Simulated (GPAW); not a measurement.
**Energy-loss spectra of PbSe (Clausthalite) at finite momentum**

What would EELS show for PbSe (Clausthalite) at finite q?

Method: DFT, PBE, plane-wave PAW (GPAW data sets), scalar-relativistic, RPA, finite momentum transfer, in GPAW 26.7.0.

**1. The structure**

It takes space group Fm-3m (No. 225, cubic). The conventional cell has a = 6.121 Å, b = 6.121 Å, c = 6.121 Å, α = 90.00°, β = 90.00°, γ = 90.00°. Nearest to Pb lie 6 Se at 3.06 Å. Nearest to Se lie 6 Pb at 3.06 Å. Farther neighbours and most contacts between anions are not listed.

**2. Ground state**

First the ground state: is it a metal or has it a gap?

This step: DFT, PBE, plane-wave PAW (GPAW data sets), scalar-relativistic, ground state (GPAW 26.7.0).

File gs.py:

```python
from ase import Atoms
from ase.dft.bandgap import bandgap
from gpaw import GPAW, PW, FermiDirac

atoms = Atoms(['Pb', 'Se'],
              cell=[[0.000000000000, 3.060650000000, 3.060650000000],
                    [3.060650000000, 0.000000000000, 3.060650000000],
                    [3.060650000000, 3.060650000000, 0.000000000000]],
              scaled_positions=[[0.000000000000, 0.000000000000, 0.000000000000],
                                [0.500000000000, 0.500000000000, 0.500000000000]],
              pbc=[True, True, True])
atoms.calc = GPAW(mode=PW(500), xc='PBE', kpts={'size': (6, 6, 6), 'gamma': True},
                  occupations=FermiDirac(0.05), maxiter=150, txt='gs.txt')
print('energy (eV)', atoms.get_potential_energy())
print('Fermi level (eV)', atoms.calc.get_fermi_level())
print('valence electrons', atoms.calc.get_number_of_electrons())
print('gap (eV)', bandgap(atoms.calc, output=None)[0])
print('direct gap (eV)', bandgap(atoms.calc, direct=True, output=None)[0])
atoms.calc.write('gs.gpw')
```

Run with:

```console
$ OMP_NUM_THREADS=1 python gs.py
```

Numbers of over 12 decimals in the logs are rounded to 6 here.

What it wrote:

```text
__  _  _
 | _ |_)|_||  |
 |__||  | ||/\| - 26.7.0

Versions:
  Python: 3.12.14
  ASE:    3.29.0
  Numpy:  2.5.5
  Scipy:  1.18.1
  Libxc:  7.0.0

Input parameters:
  mode=PW(ecut=500.0),
  kpts=MonkhorstPack(size=(6, 6, 6), gamma=True),
  maxiter=150,
  occupations=Occupations(name='fermi-dirac', width=0.05, fixmagmom=False),
  xc=XC(name='PBE')

Diagonalizing LCAO Hamiltonian
Converting LCAO to pw mode

[...]
|          2 |       -10.720 |     2.000 |
|          3 |       -10.720 |     2.000 |
[...]
|         11 |        10.792 |     0.000 |
|         12 |        10.792 |     0.000 |

Gap: 0.244 eV
Transition (v -> c):
  (s=0, k=15, n=9, [0.50, 0.50, 0.50]) -> (s=0, k=15, n=10, [0.50, 0.50, 0.50])
No difference between direct/indirect transitions

--- standard output ---
energy (eV) -8.396356
Fermi level (eV) 6.261444
valence electrons 20.0
gap (eV) 0.243829
direct gap (eV) 0.243829
[key lines of the parts left out:]
Converged in 8 steps
Free energy:      -8.396874
dipole moment: (-25.873335, -25.873335, -25.873335)  # |e|*Ang
```

Elapsed: 11 s, on 1 thread of Arm Neoverse N1, shared host; peak memory 0.14 GiB.

Read-outs, printed or worked out from the files:

| Property | Result |
| --- | --- |
| energy | -8.396 eV |
| Fermi energy | 6.261 eV |
| gap on the k-mesh | 0.2438 eV |
| direct gap on the mesh | 0.2438 eV |
| electrons | 20 |

There is a gap, 0.24 eV on this mesh (points off the mesh can give less).

**3. Bands for the response**

At the fixed density, many empty bands are solved on the mesh of the response, since the spectrum sums over them.

This step: DFT, PBE, plane-wave PAW (GPAW data sets), scalar-relativistic, bands at fixed density (GPAW 26.7.0).

File nscf.py:

```python
from ase.dft.bandgap import bandgap
from gpaw import GPAW, FermiDirac

calc = GPAW('gs.gpw').fixed_density(kpts={'size': (10, 10, 10), 'gamma': True}, nbands=44, convergence={'bands': 38},
                                    occupations=FermiDirac(0.001), txt='nscf.txt')
print('gap (eV)', bandgap(calc, output=None)[0])
print('direct gap (eV)', bandgap(calc, direct=True, output=None)[0])
print('top band over the Fermi level (eV)', min(calc.get_eigenvalues(kpt=k)[37] for k in range(len(calc.get_ibz_k_points()))) - calc.get_fermi_level())
calc.write('full.gpw', mode='all')
```

Run with:

```console
$ OMP_NUM_THREADS=1 python nscf.py
```

What it wrote:

```text
Diagonalizing LCAO Hamiltonian
Converting LCAO to pw mode
convergence criteria:
- Maximum integral of absolute [eigenst]ate change: 4e-08 eV^2 / valence electron
maximum number of iterations: 150

SCF iterations
|iter     |      energy | eigst |  dens |
|iter:   1||             | +3.64 |       |
|iter:   2||             | +2.22 |       |
|iter:   3||             | +1.35 |       |
[...]
|iter:  16||             | -6.98 |       |
|iter:  17||             | -7.36 |       |
|iter:  18||             | -7.74c|       |
SCF steps: 18
  __  _  _
 | _ |_)|_||  |
 |__||  | ||/\| - 26.7.0

Versions:
  Python: 3.12.14
  ASE:    3.29.0
  Numpy:  2.5.5
  Scipy:  1.18.1
  Libxc:  7.0.0

Input parameters:
  mode=PW(ecut=500.0),
  convergence={'bands': 38},
  gpts=array([24, 24, 24]),
  kpts=MonkhorstPack(size=(10, 10, 10), gamma=True),
  maxiter=150,
  nbands=44,
  occupations=Occupations(name='fermi-dirac', width=0.001, fixmagmom=False),
  parallel={},
  xc=XC(name='PBE')

--- standard output ---
gap (eV) 0.243829
direct gap (eV) 0.243829
top band over the Fermi level (eV) 28.691246
```

Elapsed: 2.6 min, on 1 thread; peak memory 0.21 GiB.

**4. Loss at finite momentum**

The inverse dielectric function at finite momentum is what electrons and inelastic X-rays measure.

This step: DFT, PBE, plane-wave PAW (GPAW data sets), scalar-relativistic, RPA, finite momentum transfer (GPAW 26.7.0).

File eels.py:

```python
import numpy as np
from gpaw.response.df import DielectricFunction

df = DielectricFunction('full.gpw', frequencies={'type': 'nonlinear', 'domega0': 0.03, 'omega2': 8},
                        ecut=50,
                        eta=0.15,
                        nbands=38,
                        txt='df.txt')
for i, q_c in enumerate([[0.1000000000, 0.0000000000, 0.0000000000], [0.2000000000, 0.0000000000, 0.0000000000], [0.3000000000, 0.0000000000, 0.0000000000], [0.4000000000, 0.0000000000, 0.0000000000]]):
    df.get_eels_spectrum(xc='RPA', q_c=np.array(q_c), filename=f'eels_{i}.csv')
```

Run with:

```console
$ OMP_NUM_THREADS=1 python eels.py
```

What it wrote:

```text
Using integrator: PointIntegrator
NonLinearFrequencyDescriptor(from 0.000 to 49.845 eV, 465 points)
Nonperiodic BCs:  [False False False]
Using integrator: PointIntegrator
NonLinearFrequencyDescriptor(from 0.000 to 49.845 eV, 465 points)
Nonperiodic BCs:  [False False False]

Calculating chi0 body with:
    Ground state adapter containing:
    Number of spins: 1
    Number of kpoints: 1000
    Number of irreducible kpoints: 47
    Number of completely occupied states: 10
    Number of partially occupied states: 10

    Linear response parametrization:
    q_c: [0.1, 0.0, 0.0]
    Number of frequency points: 465
    Planewave cutoff: 50.0
    Number of bands: 38
    Number of planewaves: 58
    Broadening (eta): 0.15

Integrating chi0 body.

Symmetries of q_c:
    Direct symmetries (Uq -> q): 6
    Indirect symmetries (TUq -> q): 0
In total 6 allowed symmetries.

220 groups of equivalent kpoints. 78.0% reduction.

Integral kind: spectral function
```

Run time: 2.1 min. Hardware: 1 thread; peak memory 0.3 GiB.

Read-outs, printed or worked out from the files:

| Item | Value |
| --- | --- |
| centre of weight of the strongest loss peak in the window | 15.05 eV |

The loss function −Im 1/ε(q,E) has structure finer than the step of the table below, so its rows give means over 1 eV, whole bins alone (the curve runs from 0 to 28.5 eV). Peaks (eV: height): q = 0.18 Å⁻¹ 15.0: 2.46, 21.6: 1.20; q = 0.36 Å⁻¹ 15.1: 1.95, 19.8: 1.13, 21.6: 1.27; q = 0.53 Å⁻¹ 9.0: 0.860, 15.2: 1.55, 22.2: 1.40; q = 0.71 Å⁻¹ 8.9: 0.853, 15.4: 1.12, 21.9: 1.54.

The momentum lies along (-0.58, 0.58, 0.58); shown as far as the bands summed reach, 29 eV; sum at mesh points, not converged in k. Table of loss function −Im 1/ε(q,E) by energy loss; means over each step:

```csv
energy loss (eV),q = 0.18 Å⁻¹,q = 0.36 Å⁻¹,q = 0.53 Å⁻¹,q = 0.71 Å⁻¹
1,0.00810,0.00426,0.00263,0.00190
2,0.0184,0.0166,0.0129,0.00909
3,0.0300,0.0282,0.0284,0.0222
4,0.0639,0.0427,0.0383,0.0395
5,0.109,0.0829,0.0578,0.0607
6,0.231,0.159,0.0986,0.0892
7,0.333,0.272,0.204,0.137
8,0.454,0.500,0.463,0.384
9,0.465,0.652,0.787,0.752
10,0.560,0.540,0.574,0.592
11,0.715,0.615,0.533,0.521
12,0.886,0.813,0.645,0.526
13,0.982,0.891,0.778,0.624
14,1.48,1.26,1.02,0.803
15,2.26,1.82,1.40,1.04
16,1.61,1.66,1.40,1.05
17,0.863,0.971,1.10,1.02
18,0.619,0.706,0.804,0.858
19,0.839,0.877,0.931,0.959
20,1.02,1.01,1.04,1.08
21,0.962,1.02,1.09,1.15
22,1.11,1.19,1.34,1.49
23,0.831,0.927,1.07,1.24
24,0.552,0.600,0.659,0.763
25,0.454,0.488,0.520,0.568
26,0.424,0.445,0.474,0.511
27,0.520,0.493,0.489,0.522
28,0.526,0.521,0.508,0.509
```

**5. Outcome**

| Quantity | Value |
| --- | --- |
| centre of weight of the strongest loss peak in the window (loss at finite momentum, q = 0.18 per Å) | 15.0 eV |

What this shows: At q = 0.18 Å⁻¹ the loss function has distinct maxima near 15.0 eV, 19.8 eV and 21.6 eV. Heights and fine structure depend on the k-mesh and the broadening typed. Spin-orbit coupling is left out although heavy atoms are present. The window ends at 29 eV, and stronger loss can lie above it. Excitons are missing, and the PBE gap sets the onset of loss too low as a rule.

[Machine, clock and banner lines and Python warnings are left out of the logs.]

[Logs are printed without paths, hosts, clocks, repeated set-up lines and the standing remarks that a program may print on its own settings, such as how far it seeks lower states.]

[Hosts, paths, dates, database ids (printed as entryN), source tags and the programs' standing remarks are cut or masked in the printed files.]
